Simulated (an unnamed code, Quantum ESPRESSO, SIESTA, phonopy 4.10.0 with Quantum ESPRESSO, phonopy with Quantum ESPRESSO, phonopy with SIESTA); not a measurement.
**ScF3 (Pm-3m): zone-centre modes from displaced atoms**

Aim: the zone-centre modes of ScF3 (Pm-3m) from the forces on displaced atoms, in more than one program.

Method: DFT LDA, plane waves, GBRV ultrasoft pseudopotentials (first level), in Quantum ESPRESSO 7.5.

**1. Starting point**

The structure is cubic, space group Pm-3m (No. 221). The conventional cell has a = 4.012 Å, b = 4.012 Å, c = 4.012 Å, α = 90.00°, β = 90.00°, γ = 90.00°. Nearest to Sc lie 6 F at 2.01 Å. F has 2 Sc at 2.01 Å nearest. Farther neighbours and most contacts between anions are not listed.

**2. A probe with smearing**

A cheap run with smearing and empty bands tells whether the crystal has a gap, which sets the smearing width and the k meshes later on.

This step: DFT LDA, scalar-relativistic, plane waves, PAW; PAW set soft_1 (unnamed code).

input.yaml

```yaml
crystal:
  lattice:
    - [4.01245, 0.0, 0.0]
    - [0.0, 4.01245, 0.0]
    - [0.0, 0.0, 4.01245]
  atoms:
    - { symbol: Sc, position: [0.0, 0.0, 0.0] }
    - { symbol: F, position: [0.5, 0.0, 0.0] }
    - { symbol: F, position: [0.0, 0.5, 0.0] }
    - { symbol: F, position: [0.0, 0.0, 0.5] }
kpoints:
  mp_grid: { grid: [4, 4, 4] }
hamiltonian:
  xc: lda
  pseudopotentials: { kind: paw, paw: { folder: soft_1 }, xc_functional: pbe }
scf:
  occupations: { method: gaussian, width: 0.1 }
output:
  forces: true
  stress: true
  eigenvalues: true
```

The run is started by

```sh
$ dft run input.yaml --threads 4 --pin off --max-ram 9216MiB --backend cpu --events-out ev --progress --plain --runs-dir out
```

Numbers of over 12 decimals in the logs are rounded to 6 here.

Log:

```text
Engine: dft, x86_64-unknown-linux-gnu
Pseudopotentials: kind: paw
Pseudopotential: Sc, paw, valence charge 11, recommended cutoff 420 eV (normal), soft_1/Sc.paw
Pseudopotential: F, paw, valence charge 7, recommended cutoff 420 eV (normal), soft_1/F.paw
Functional definition: SPW92
  exchange = slater_x
  correlation = pw_c
Crystal: 4 atoms, lattice volume = 64.599 Å³
Basis set: ecut = 420 eV, 1237 PW (Γ)
Bands: 20, of which v1, the nominal top of the filled ones, is band 16 counted from 1 (15 counted from 0)
Symmetry: 48 space group operations
Space group: Pm-3m (ITA 221), of the structure as read, at distance tolerance 4.0e-5 Å
k-points: 10 of 64
Non-local potential: Sc, projectors of the file, l = 0: 3, l = 1: 2, l = 2: 3, l = 3: 1
Non-local potential: F, projectors of the file, l = 0: 2, l = 1: 2, l = 2: 1
PAW form: soft (Blöchl's): semilocal exchange-correlation on the pseudo side does not see the compensation charge
[...]
E_smearing   = -0.000000  (= −TS)
  E_closure    = 0.000000  (closes the sum)
  Σ components = -4477.793576   (vs F -4477.793576, Δ=0.00e0)
--- Forces (eV/Å), atoms counted from 1 ---
  atom   1  Sc    -0.00000000     0.00000000    -0.00000000
  atom   2  F      0.00000000    -0.00000000    -0.00000000
  atom   3  F      0.00000000     0.00000000    -0.00000000
  atom   4  F      0.00000000     0.00000000    -0.00000000
  max |Σ_I F_I| component: 3.00e-29 eV/Å
--- Stress (GPa, compression-positive) ---
       -2.981840       0.000000       0.000000
        0.000000      -2.981840       0.000000
       -0.000000       0.000000      -2.981840
  P = ⅓ Tr σ = -2.9818 GPa (-29.818 kbar)
--- Band table (eV; the first three rows and the last of 10) ---
  k-point 0: bands = [... 12 lower, -1.2573, -1.2089, -1.2089, -1.2089, 5.5410, 5.5410, 5.5410, 6.9688]
  k-point 1: bands = [... 12 lower, -1.5136, -1.3212, -1.2220, -1.2220, 5.5614, 5.9998, 5.9998, 7.3193]
  k-point 2: bands = [... 12 lower, -1.8404, -1.3830, -1.2179, -1.2179, 5.5820, 6.4572, 6.4572, 7.3331]
  k-point 9: bands = [... 12 lower, -2.9670, -0.6695, -0.6695, -0.6695, 7.1868, 7.1868, 7.1868, 10.1209]
[key lines of the parts left out:]
SCF converged after 9 iterations
Free energy (F): -4477.793576 eV
Fermi energy:    2.436128 eV
```

Wall time 0.21 s (4 threads of AMD EPYC 9R45, shared host); peak memory 0.34 GiB; 0.48 s of CPU time.

Numbers from this step:

* pressure: -2.982 GPa
* gap on the k-mesh: 6.211 eV
* volume per atom: 16.15 Å³

A gap of 6.2 eV opens on this mesh, so the crystal is taken as an insulator; the start stands at -3.0 GPa.

**3. The level's own cell, Quantum ESPRESSO LDA**

A level has its own equilibrium cell, which is sought here; levels that aren't relaxed below take the first one's cell. Plane waves with GBRV ultrasoft potentials: the basis doesn't move with the atoms and converges with the cutoff.

This step: DFT LDA, plane waves, GBRV ultrasoft pseudopotentials (Quantum ESPRESSO 7.5).

relax.py

```python
import os
import numpy as np
from ase.io import read, write
from ase.calculators.espresso import Espresso, EspressoProfile
from ase.constraints import FixSymmetry
from ase.optimize import BFGS
from ase.filters import FrechetCellFilter

def calculator(label):
    return Espresso(profile=EspressoProfile(command='mpirun -n 4 pw.x -nk 4', pseudo_dir=os.path.abspath('pseudo')), directory=label,
                    pseudopotentials={'Sc': 'Sc.upf', 'F': 'F.upf'}, kpts=(6, 6, 6),
                    input_data=dict(ecutwfc=61.0, ecutrho=366.0, occupations='smearing', smearing='gaussian', degauss=0.002, conv_thr=1e-10,
                                    mixing_beta=0.7, electron_maxstep=200, tprnfor=True, tstress=True))

atoms = read('POSCAR')
atoms.set_constraint(FixSymmetry(atoms, symprec=1e-3))
atoms.calc = calculator('relax')
opt = BFGS(FrechetCellFilter(atoms), trajectory='relax.traj')
if not opt.run(fmax=0.002, steps=80):
    raise RuntimeError('relaxation not converged')
print('cell', atoms.cell.cellpar().round(4), 'volume per atom', round(atoms.get_volume() / len(atoms), 4))
```

POSCAR

```
Sc F 
 1.0000000000000000
     4.0124500000000003    0.0000000000000000    0.0000000000000000
     0.0000000000000000    4.0124500000000003    0.0000000000000000
     0.0000000000000000    0.0000000000000000    4.0124500000000003
 Sc  F  
   1   3
Direct
  0.0000000000000000  0.0000000000000000  0.0000000000000000
  0.5000000000000000  0.0000000000000000  0.0000000000000000
  0.0000000000000000  0.5000000000000000  0.0000000000000000
  0.0000000000000000  0.0000000000000000  0.5000000000000000
```

The run is started by

```sh
$ python relax.py
```

Log:

```text
[clock times left out]
Step          Energy          fmax
BFGS:    0    -3274.462712        0.299172
BFGS:    1    -3274.466307        0.268047
BFGS:    2    -3274.480391        0.010942
BFGS:    3    -3274.480445        0.000374
cell [ 3.9729  3.9729  3.9729 90.     90.     90.    ] volume per atom 15.6768
```

The steps of the relaxation:

| step | energy less that of the first step (eV) | volume (Å³) |
| --- | --- | --- |
| 1 | 0.0000 | 64.60 |
| 2 | -0.0036 | 64.39 |
| 3 | -0.0177 | 62.64 |
| 4 | -0.0177 | 62.71 |

| conventional cell, symmetrised | before | after | change |
| --- | --- | --- | --- |
| a (Å) | 4.012 | 3.973 | -1.0 % |
| b (Å) | 4.012 | 3.973 | -1.0 % |
| c (Å) | 4.012 | 3.973 | -1.0 % |
| volume (Å³/atom) | 16.15 | 15.68 | -2.9 % |

Final coordinates:

```xyz
4
Lattice="3.9729 0.0000 0.0000 0.0000 3.9729 0.0000 0.0000 0.0000 3.9729" Properties=species:S:1:pos:R:3 pbc="T T T"
Sc    0.0000    0.0000    0.0000
F     1.9864    0.0000    0.0000
F     0.0000    1.9864    0.0000
F     0.0000    0.0000    1.9864
```

Worked out from the results:

* volume per atom: 15.68 Å³

The cutoff is raised for this step, since the stress converges more slowly than the forces and a low one would shrink the cell.

**4. Displaced cells, Quantum ESPRESSO LDA (own cell)**

At the zone centre all cells move alike, so single atoms of the unit cell are moved, by 0.02 Å along the few directions that symmetry leaves unlike.

forces.py

```python
import os
import numpy as np
from ase.io import read, write
from ase.calculators.espresso import Espresso, EspressoProfile
from glob import glob

def calculator(label):
    return Espresso(profile=EspressoProfile(command='mpirun -n 4 pw.x -nk 4', pseudo_dir=os.path.abspath('pseudo')), directory=label,
                    pseudopotentials={'Sc': 'Sc.upf', 'F': 'F.upf'}, kpts=(6, 6, 6),
                    input_data=dict(ecutwfc=45.0, ecutrho=270.0, occupations='smearing', smearing='gaussian', degauss=0.002, conv_thr=1e-10,
                                    mixing_beta=0.7, electron_maxstep=200, tprnfor=True, tstress=False))

forces = []
for name in sorted(glob('POSCAR-*')):
    atoms = read(name, format='vasp')
    atoms.calc = calculator(name.replace('POSCAR', 'disp'))
    forces.append(atoms.get_forces())
    print(name, 'energy', round(atoms.get_potential_energy(), 6), 'eV  largest force', round(float(abs(forces[-1]).max()), 5), 'eV/A', flush=True)
np.save('forces.npy', np.array(forces))
```

POSCAR

```
Sc F 
 1.0000000000000000
     3.9728857999999985    0.0000000000000000    0.0000000000000000
     0.0000000000000000    3.9728857999999985    0.0000000000000000
     0.0000000000000000    0.0000000000000000    3.9728857999999985
 Sc  F  
   1   3
Direct
  0.0000000000000000  0.0000000000000000  0.0000000000000000
  0.5000000000000000  0.0000000000000000  0.0000000000000000
  0.0000000000000000  0.5000000000000000  0.0000000000000000
  0.0000000000000000  0.0000000000000000  0.5000000000000000
```

displace.py

```python
import phonopy
from phonopy.interface.calculator import read_crystal_structure, write_supercells_with_displacements

cell, info = read_crystal_structure('POSCAR', interface_mode='vasp')
ph = phonopy.Phonopy(cell, supercell_matrix=[1, 1, 1], primitive_matrix='P')
ph.generate_displacements(distance=0.02)
write_supercells_with_displacements('vasp', ph.supercell, ph.supercells_with_displacements)
ph.save('phonopy_disp.yaml')
print(len(ph.supercells_with_displacements), 'displaced supercells of', len(ph.supercell), 'atoms')
```

The run is started by

```sh
$ python displace.py
$ python forces.py
```

Log:

```text
POSCAR-001 energy -3274.474822 eV  largest force 0.20543 eV/A
POSCAR-002 energy -3274.475403 eV  largest force 0.18743 eV/A
```

The largest force components lie between 0.19 and 0.21 eV/Å. The forces are taken at 45 Ry, well under the cutoff of the relaxation, so they carry a larger basis error.

**5. From forces to phonons, Quantum ESPRESSO LDA (own cell)**

Forces over shifts give the constants, symmetry fills in the rest, and the drift of the forces is removed so that the acoustic modes vanish at Γ.

phonons.py

```python
import numpy as np
import phonopy

ph = phonopy.load('phonopy_disp.yaml', produce_fc=False, is_nac=False)
f = np.load('forces.npy')
ph.forces = f - f.mean(axis=1, keepdims=True)
ph.produce_force_constants()
ph.symmetrize_force_constants()
ph.run_qpoints([[0, 0, 0]])
print('THz', np.round(ph.qpoints.frequencies[0], 3))
ph.set_irreps([0, 0, 0], degeneracy_tolerance=0.05)
ph.show_irreps()
```

The run is started by

```sh
$ python phonons.py
```

Log:

```text
THz [-0.     0.     0.     3.735  3.735  3.735  5.666  5.666  5.666 14.754
 14.754 14.754]

-------------------------------
  Irreducible representations
-------------------------------
q-point: [0. 0. 0.]
Point group: m-3m
Point group at q-point: m-3m

Original rotation matrices:

     1         2         3         4         5         6
 --------  --------  --------  --------  --------  --------
  1  0  0  -1  0  0   0 -1  0   0  1  0  -1  0  0   1  0  0
  0  1  0   0 -1  0   1  0  0  -1  0  0   0 -1  0   0  1  0
  0  0  1   0  0 -1   0  0  1   0  0 -1   0  0  1   0  0 -1

     7         8         9        10        11        12
 --------  --------  --------  --------  --------  --------
  0  1  0   0 -1  0   1  0  0  -1  0  0   0 -1  0   0  1  0
 -1  0  0   1  0  0   0 -1  0   0  1  0  -1  0  0   1  0  0
  0  0  1   0  0 -1   0  0 -1   0  0  1   0  0 -1   0  0  1

    13        14        15        16        17        18
 --------  --------  --------  --------  --------  --------
 -1  0  0   1  0  0   0  1  0   0 -1  0   0  0  1   0  0 -1
  0  1  0   0 -1  0   1  0  0  -1  0  0   1  0  0  -1  0  0
  0  0 -1   0  0  1   0  0 -1   0  0  1   0  1  0   0 -1  0

    19        20        21        22        23        24
 --------  --------  --------  --------  --------  --------
  0  0  1   0  0 -1   0  0  1   0  0 -1   0  0  1   0  0 -1
  0 -1  0   0  1  0  -1  0  0   1  0  0   0  1  0   0 -1  0
  1  0  0  -1  0  0   0 -1  0   0  1  0  -1  0  0   1  0  0

    25        26        27        28        29        30
 --------  --------  --------  --------  --------  --------
  0  0 -1   0  0  1   0  0 -1   0  0  1   0  0 -1   0  0  1
  1  0  0  -1  0  0   0 -1  0   0  1  0  -1  0  0   1  0  0
  0 -1  0   0  1  0  -1  0  0   1  0  0   0  1  0   0 -1  0

    31        32        33        34        35        36
 --------  --------  --------  --------  --------  --------
  0  0 -1   0  0  1   0  1  0   0 -1  0   1  0  0  -1  0  0
[...]
37        38        39        40        41        42
 --------  --------  --------  --------  --------  --------
[...]
43        44        45        46        47        48
 --------  --------  --------  --------  --------  --------
[...]
Transformation matrix:

 1.000  0.000  0.000
 0.000  1.000  0.000
 0.000  0.000  1.000

Rotation matrices after transformation matrix:

     E         i        C4        S4       C4^2       sgh
 --------  --------  --------  --------  --------  --------
[...]
C4        S4       C4^2       sgh       C2        sgd
 --------  --------  --------  --------  --------  --------
[...]
C4^2       sgh       C2        sgd       C3        S6
 --------  --------  --------  --------  --------  --------
[...]
C2        sgd       C3        S6        C4        S4
 --------  --------  --------  --------  --------  --------
[...]
C3        S6        C2        sgd       C3        S6
 --------  --------  --------  --------  --------  --------
[...]
C4        S4        C3        S6        C4        S4
 --------  --------  --------  --------  --------  --------
[...]
0  1  0   0 -1  0   0  0  1   0  0 -1   0  0  1   0  0 -1
  1  0  0  -1  0  0   1  0  0  -1  0  0   0 -1  0   0  1  0

    C3        S6        C2        sgd       C3        S6
 --------  --------  --------  --------  --------  --------
  0 -1  0   0  1  0  -1  0  0   1  0  0   0 -1  0   0  1  0
  0  0  1   0  0 -1   0  0  1   0  0 -1   0  0 -1   0  0  1
 -1  0  0   1  0  0   0  1  0   0 -1  0   1  0  0  -1  0  0

    C2        sgd       C3        S6        C4        S4
 --------  --------  --------  --------  --------  --------
 -1  0  0   1  0  0   0  1  0   0 -1  0   1  0  0  -1  0  0
  0  0 -1   0  0  1   0  0 -1   0  0  1   0  0 -1   0  0  1
  0 -1  0   0  1  0  -1  0  0   1  0  0   0  1  0   0 -1  0

Character table:

  1 (  -0.000): T1u
    ( 3,   0.0) ( 3, 180.0) ( 1,   0.0) ( 1, 180.0) ( 1, 180.0) ( 1,   0.0)
    ( 1,   0.0) ( 1, 180.0) ( 1, 180.0) ( 1,   0.0) ( 1, 180.0) ( 1,   0.0)
    ( 1, 180.0) ( 1,   0.0) ( 1, 180.0) ( 1,   0.0) ( 0,   0.0) ( 0,   0.0)
    ( 1, 180.0) ( 1,   0.0) ( 0,   0.0) ( 0,   0.0) ( 1,   0.0) ( 1, 180.0)
    ( 0,   0.0) ( 0,   0.0) ( 1, 180.0) ( 1,   0.0) ( 0,   0.0) ( 0,   0.0)
    ( 1,   0.0) ( 1, 180.0) ( 0,   0.0) ( 0,   0.0) ( 1,   0.0) ( 1, 180.0)
    ( 0,   0.0) ( 0,   0.0) ( 1, 180.0) ( 1,   0.0) ( 0,   0.0) ( 0,   0.0)
    ( 1, 180.0) ( 1,   0.0) ( 0,   0.0) ( 0,   0.0) ( 1,   0.0) ( 1, 180.0)

  4 (   3.735): T2u
    ( 3,   0.0) ( 3, 180.0) ( 1, 180.0) ( 1,   0.0) ( 1, 180.0) ( 1,   0.0)
    ( 1, 180.0) ( 1,   0.0) ( 1, 180.0) ( 1,   0.0) ( 1,   0.0) ( 1, 180.0)
    ( 1, 180.0) ( 1,   0.0) ( 1,   0.0) ( 1, 180.0) ( 0,   0.0) ( 0,   0.0)
    ( 1,   0.0) ( 1, 180.0) ( 0,   0.0) ( 0,   0.0) ( 1, 180.0) ( 1,   0.0)
    ( 0,   0.0) ( 0,   0.0) ( 1,   0.0) ( 1, 180.0) ( 0,   0.0) ( 0,   0.0)
    ( 1, 180.0) ( 1,   0.0) ( 0,   0.0) ( 0,   0.0) ( 1, 180.0) ( 1,   0.0)
    ( 0,   0.0) ( 0,   0.0) ( 1,   0.0) ( 1, 180.0) ( 0,   0.0) ( 0,   0.0)
    ( 1,   0.0) ( 1, 180.0) ( 0,   0.0) ( 0,   0.0) ( 1, 180.0) ( 1,   0.0)

  7 (   5.666): T1u
[...]
10 (  14.754): T1u
    ( 3,   0.0) ( 3, 180.0) ( 1,   0.0) ( 1, 180.0) ( 1, 180.0) ( 1,   0.0)
    ( 1,   0.0) ( 1, 180.0) ( 1, 180.0) ( 1,   0.0) ( 1, 180.0) ( 1,   0.0)
    ( 1, 180.0) ( 1,   0.0) ( 1, 180.0) ( 1,   0.0) ( 0,   0.0) ( 0,   0.0)
    ( 1, 180.0) ( 1,   0.0) ( 0,   0.0) ( 0,   0.0) ( 1,   0.0) ( 1, 180.0)
    ( 0,   0.0) ( 0,   0.0) ( 1, 180.0) ( 1,   0.0) ( 0,   0.0) ( 0,   0.0)
    ( 1,   0.0) ( 1, 180.0) ( 0,   0.0) ( 0,   0.0) ( 1,   0.0) ( 1, 180.0)
    ( 0,   0.0) ( 0,   0.0) ( 1, 180.0) ( 1,   0.0) ( 0,   0.0) ( 0,   0.0)
    ( 1, 180.0) ( 1,   0.0) ( 0,   0.0) ( 0,   0.0) ( 1,   0.0) ( 1, 180.0)
```

Numbers from this step:

| Item | Value |
| --- | --- |
| highest optical zone-centre mode (no LO-TO term) | 492.1 cm⁻¹ |
| lowest optical zone-centre mode | 124.6 cm⁻¹ |

No LO-TO term; unit eigenvectors of the mass-weighted matrix. The modes at Γ (shares of kinetic energy by element, %):

| mode | frequency (cm⁻¹) | symmetry | Sc % | F % |
| --- | --- | --- | --- | --- |
| 1 | 0.0 | T1u | 44 | 56 |
| 2 | 0.0 | T1u | 44 | 56 |
| 3 | 0.0 | T1u | 44 | 56 |
| 4 | 124.6 | T2u | 0 | 100 |
| 5 | 124.6 | T2u | 0 | 100 |
| 6 | 124.6 | T2u | 0 | 100 |
| 7 | 189.0 | T1u | 36 | 64 |
| 8 | 189.0 | T1u | 36 | 64 |
| 9 | 189.0 | T1u | 36 | 64 |
| 10 | 492.1 | T1u | 20 | 80 |
| 11 | 492.1 | T1u | 20 | 80 |
| 12 | 492.1 | T1u | 20 | 80 |

Displacements in mode 4 (124.6 cm⁻¹), the largest set to 1:
```
Sc1  0.00  0.00  0.00
F2   0.00 -0.68 -0.77
F3   1.00  0.00  0.77
F4  -1.00  0.68  0.00
```

Displacements in mode 11 (492.1 cm⁻¹), the largest set to 1:
```
Sc1 -0.33  0.00  0.00
F2   1.00  0.00  0.00
F3  -0.11  0.00  0.00
F4  -0.11  0.00  0.00
```

The lowest optical mode at Γ lies at 125 cm⁻¹.

**6. Relaxing the cell, SIESTA LDA TZP**

A level has its own equilibrium cell, which is sought here; levels that aren't relaxed below take the first one's cell. Strictly confined atomic orbitals (TZP) keep the basis small; forces then carry an error of the basis and a ripple from the real-space grid.

This step: DFT LDA, numerical atomic orbitals (TZP), PseudoDojo norm-conserving pseudopotentials converted to PSML (SIESTA 5.4.2).

relax.py

```python
import os
import numpy as np
from ase.io import read, write
from ase.units import Rydberg
from ase.calculators.siesta import Siesta
from ase.calculators.siesta.parameters import Species
from ase.constraints import FixSymmetry
from ase.optimize import BFGS
from ase.filters import FrechetCellFilter

def calculator(label):
    return Siesta(label='siesta', directory=label, command='mpirun -n 4 siesta < PREFIX.fdf > PREFIX.out', xc='PW92', basis_set='TZP',
                  energy_shift=0.01 * Rydberg, mesh_cutoff=800 * Rydberg, spin='non-polarized', pseudo_path=os.path.abspath('pseudo'), symlink_pseudos=True,
                  species=[Species(symbol=e, basis_set='TZP', pseudopotential=e + '.psml') for e in ['Sc', 'F']],
                  fdf_arguments={'kgrid.MonkhorstPack': ['6 0 0 0.0', '0 6 0 0.0', '0 0 6 0.0'], 'SCF.DM.Tolerance': 1e-6, 'MaxSCFIterations': 200, 'SCF.MustConverge': True,
                                 'ElectronicTemperature': '0.01 eV', 'SCF.Mixer.Weight': 0.2, 'SCF.Mixer.History': 8, 'Diag.ParallelOverK': True,
                                 'Grid.CellSampling': ['0.5 0.5 0.0', '0.5 0.0 0.5', '0.0 0.5 0.5']})

atoms = read('POSCAR')
atoms.set_constraint(FixSymmetry(atoms, symprec=1e-3))
atoms.calc = calculator('relax')
opt = BFGS(FrechetCellFilter(atoms), trajectory='relax.traj')
if not opt.run(fmax=0.002, steps=80):
    raise RuntimeError('relaxation not converged')
print('cell', atoms.cell.cellpar().round(4), 'volume per atom', round(atoms.get_volume() / len(atoms), 4))
```

POSCAR is that of step 4.

The run is started by

```sh
$ python relax.py
```

Log:

```text
[clock times left out]
Step          Energy          fmax
BFGS:    0    -3329.286042        0.412957
BFGS:    1    -3329.292914        0.363026
BFGS:    2    -3329.315393        0.016082
BFGS:    3    -3329.315439        0.000477
cell [ 3.9265  3.9265  3.9265 90.     90.     90.    ] volume per atom 15.1342
```

Step by step:

| step | energy less that of the first step (eV) | volume (Å³) |
| --- | --- | --- |
| 1 | 0.0000 | 62.71 |
| 2 | -0.0069 | 62.43 |
| 3 | -0.0294 | 60.45 |
| 4 | -0.0294 | 60.54 |

| conventional cell, symmetrised | before | after | change |
| --- | --- | --- | --- |
| a (Å) | 3.973 | 3.927 | -1.2 % |
| b (Å) | 3.973 | 3.927 | -1.2 % |
| c (Å) | 3.973 | 3.927 | -1.2 % |
| volume (Å³/atom) | 15.68 | 15.13 | -3.5 % |

The relaxed structure:

```xyz
4
Lattice="3.9265 0.0000 0.0000 0.0000 3.9265 0.0000 0.0000 0.0000 3.9265" Properties=species:S:1:pos:R:3 pbc="T T T"
Sc    0.0000    0.0000    0.0000
F     1.9633    0.0000    0.0000
F     0.0000    1.9633    0.0000
F     0.0000    0.0000    1.9633
```

Worked out from the results:

```yaml
volume_per_atom: 15.13 Å³
```

Its volume is 3.5 % below that of the first level.

(Part 1 of 2 ends here.)

[Host names and launcher messages were left out of these logs when they were recorded.]

[Logs are printed without paths, hosts, clocks, repeated set-up lines and the standing remarks that a program may print on its own settings, such as how far it seeks lower states.]

[Hosts, paths, dates, database ids (printed as entryN), source tags and the programs' standing remarks are cut or masked in the printed files.]
